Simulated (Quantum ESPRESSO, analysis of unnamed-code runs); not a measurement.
# V_N (+1/0) in AlN (P6_3mc): what the relaxation energy of charge 0 depends on (Quantum ESPRESSO)

Aim: to see which settings move the relaxation energy of charge 0 of V_N in AlN (P6_3mc) at charge +1/0, by how much and at what price.

Plane-wave DFT in Quantum ESPRESSO 7.5 at the zone centre of each supercell, on GBRV ultrasoft potentials unless a row says otherwise, each set-up with its own host cell. Two charge states are relaxed and solved on the line between their minima. Times come from shared hosts of several kinds and count the points of the line alone, without the relaxations, which can cost more. These are calculated values, not measurements.

The structures are local minima reached from one kind of start; other sites or distortions can lie lower, and none is compared here.

## 1. Size of the cell

Images of the defect overlap, and the zone centre samples the host's bands coarsely; both fade as cells grow, though unevenly, since the sampling depends on the cell's shape. All at PBE, 45 Ry.

```
host atoms (repeat)  ΔQ (amu½ Å)  relaxation, +1 (eV)  relaxation, 0 (eV)    wall time × threads  note
         32 (6.3 Å)         1.01                0.347               0.303     70 s × 4, 8 points      
         72 (9.4 Å)         1.22                0.465               0.421  5.9 min × 4, 8 points
```

Between 32 and 72 atoms the relaxation energy of charge 0 moves by 0.118 eV; two cells can't show whether it has settled.

## 2. Plane-wave cutoff

Host cell and all else are run anew at each cutoff; differences of energies settle sooner than total energies. 72 host atoms, PBE.

```
cutoff (Ry), host volume an atom (Å³)  ΔQ (amu½ Å)  relaxation, +1 (eV)  relaxation, 0 (eV)     wall time × threads  note
                           25 (10.00)         1.36                0.509               0.472  2.7 min × 4, 10 points      
                           31 (10.49)         1.24                0.475               0.442   2.7 min × 4, 8 points      
                           38 (10.66)         1.22                0.465               0.422   4.2 min × 4, 8 points      
                           45 (10.67)         1.22                0.465               0.421   5.9 min × 4, 8 points      
                           58 (10.67)         1.22                0.465               0.422   7.4 min × 4, 8 points
```

Against the cutoff it is within about 0.02 eV of the last value from 38 Ry on. The lowest cutoff compared, 25 Ry, is off by 0.051 eV. Its host cell is 6 % smaller than at the highest, so the spread mixes the basis error with a changed crystal.

## 3. Functional

Each functional has its own host cell and relaxed structures. 72 host atoms.

```
functional  ΔQ (amu½ Å)  relaxation, +1 (eV)  relaxation, 0 (eV)     wall time × threads  note
       LDA         1.20                0.462               0.420  9.6 min × 4, 10 points      
       PBE         1.22                0.465               0.421   5.9 min × 4, 8 points
```

The functionals span 0.001 eV, from LDA (0.420) to PBE (0.421).

## 4. Potentials

Other sets of potentials, each at the cutoff given and in its own relaxed host cell, with the same functional and 72 host atoms.

```
potentials (cutoff in Ry; host volume an atom, Å³)  ΔQ (amu½ Å)  relaxation, +1 (eV)  relaxation, 0 (eV)    wall time × threads                         note
                           JTH 2.0 PBE (40; 10.47)         1.52                0.556               0.461  4.8 min × 4, 8 points  much other ΔQ, not compared
      PseudoDojo 0.4.1 SR PBE standard (84; 10.63)         1.22                0.471               0.433   14 min × 4, 8 points                             
                              GBRV 1.5 (45; 10.67)         1.22                0.465               0.421  5.9 min × 4, 8 points
```

In the relaxation energy of charge 0 the rows differ by 0.012 eV. The cutoffs of the other sets were not varied, so one may be too low; that error, in the host cell too, is part of the difference.

## 5. Outcome

| Quantity | Value |
| --- | --- |
| spread over the cutoffs, unmarked rows | 0.052 eV |
| spread over these functionals, unmarked rows | 0.001 eV |
| spread over the potentials at these cutoffs, unmarked rows | 0.012 eV |

What this shows: Among the unmarked rows shown, the relaxation energy of charge 0 spans, largest first: the cell (size and shape) (0.118 eV), the cutoff (0.052 eV), the potentials with their cutoffs (0.012 eV) and the local or semilocal functional (0.001 eV). Each range rests on a few rows, one of which can set it, so near ranges are not ranked by this. With the marked rows counted, the ranges are: potentials 0.040 eV; the order can then change. Relaxation energies come from uncorrected cell energies, and each relaxation had one start from small random displacements, which can miss a deeper distorted minimum. Marked rows are left out of the comparisons; which of the structures lies lower wasn't compared. Where a charge stands at the other's structure its level can lie close to the next one and leak into it, which shifts the energy of that end. The curve of charge 0 departs from a parabola by up to 74 meV in these rows, a sign of such leaking or of anharmonic motion, so its relaxation energy is not that of one harmonic state. 2 more set-ups of this series ran and are not shown (cell of 128 atoms, cell of 48 atoms): failed, did not pass the tests of state used here, repeated a row, stood alone in its kind, or finished and is held back. With them the ranges can be wider and the order can change.

Wall times in the study that this comes from, which may hold more runs than are used here (Quantum ESPRESSO's pw.x), on shared hosts:

| run | level | formula | atoms | charge | k-mesh | cutoff | hardware | runs | wall time |
| --- | --- | --- | --- | --- | --- | --- | --- | --- | --- |
| cell relaxation | PBE | AlN | 4 | 0 | 8×8×4 | 421.8 eV | 4 MPI ranks of Intel Xeon Platinum 8488C (Sapphire Rapids) | 1 | 7.9 s |
| relaxation of atoms | PBE | Al36N35 | 71 | +1 | – | 421.8 eV | 4 MPI ranks of Intel Xeon Platinum 8488C (Sapphire Rapids) | 1 | 1.8 min |
| relaxation of atoms | PBE, spin-polarised | Al36N35 | 71 | 0 | – | 421.8 eV | 4 MPI ranks of Intel Xeon Platinum 8488C (Sapphire Rapids) | 1 | 4 min |
| SCF | PBE | Al36N35 | 71 | +1 | – | 421.8 eV | 4 MPI ranks of Intel Xeon Platinum 8488C (Sapphire Rapids) | 4 | 13 to 15 s each |
| SCF | PBE, spin-polarised | Al36N35 | 71 | 0 | – | 421.8 eV | 4 MPI ranks of Intel Xeon Platinum 8488C (Sapphire Rapids) | 4 | 23 to 31 s each |
| cell relaxation | PBE | AlN | 4 | 0 | 8×8×4 | 340.1 eV to 1142.9 eV | 4 MPI ranks of Arm Neoverse V1 | 5 | 6.6 to 26 s each |
| relaxation of atoms | PBE | Al36N35; Al16N15 | 31 to 71 | +1 | – | 340.1 eV to 1142.9 eV | 4 MPI ranks of Arm Neoverse V1 | 5 | 62 s to 9.1 min each |
| relaxation of atoms | PBE, spin-polarised | Al36N35; Al16N15 | 31 to 71 | 0 | – | 340.1 eV to 1142.9 eV | 4 MPI ranks of Arm Neoverse V1 | 5 | 1.9 to 18 min each |
| SCF | PBE | Al36N35; Al16N15 | 31 to 71 | +1 | – | 340.1 eV to 1142.9 eV | 4 MPI ranks of Arm Neoverse V1 | 21 | 5.4 to 74 s each |
| SCF | PBE, spin-polarised | Al36N35; Al16N15 | 31 to 71 | 0 | – | 340.1 eV to 1142.9 eV | 4 MPI ranks of Arm Neoverse V1 | 21 | 10 s to 3.1 min each |
| cell relaxation | LDA | AlN | 4 | 0 | 8×8×4 | 612.3 eV | 4 MPI ranks of Arm Neoverse N1 | 1 | 20 s |
| relaxation of atoms | LDA | Al36N35 | 71 | +1 | – | 612.3 eV | 4 MPI ranks of Arm Neoverse N1 | 1 | 5.5 min |
| relaxation of atoms | LDA, spin-polarised | Al36N35 | 71 | 0 | – | 612.3 eV | 4 MPI ranks of Arm Neoverse N1 | 1 | 10 min |
| SCF | LDA | Al36N35 | 71 | +1 | – | 612.3 eV | 4 MPI ranks of Arm Neoverse N1 | 5 | 33 to 41 s each |
| SCF | LDA, spin-polarised | Al36N35 | 71 | 0 | – | 612.3 eV | 4 MPI ranks of Arm Neoverse N1 | 5 | 66 to 96 s each |
| cell relaxation | PBE | AlN | 4 | 0 | 8×8×4 | 544.2 eV to 789.1 eV | 4 MPI ranks of Arm Neoverse V2 | 2 | 12 to 13 s each |
| relaxation of atoms | PBE | Al36N35 | 71 | +1 | – | 544.2 eV to 789.1 eV | 4 MPI ranks of Arm Neoverse V2 | 2 | 3.1 to 5.3 min each |
| relaxation of atoms | PBE, spin-polarised | Al36N35 | 71 | 0 | – | 544.2 eV to 789.1 eV | 4 MPI ranks of Arm Neoverse V2 | 2 | 8.9 to 11 min each |
| SCF | PBE | Al36N35 | 71 | +1 | – | 544.2 eV to 789.1 eV | 4 MPI ranks of Arm Neoverse V2 | 8 | 21 to 37 s each |
| SCF | PBE, spin-polarised | Al36N35 | 71 | 0 | – | 544.2 eV to 789.1 eV | 4 MPI ranks of Arm Neoverse V2 | 8 | 36 to 97 s each |

[Logs are printed without paths, hosts, clocks, repeated set-up lines and the standing remarks that a program may print on its own settings, such as how far it seeks lower states.]

[Hosts, paths, dates, database ids (printed as entryN), source tags and the programs' standing remarks are cut or masked in the printed files.]
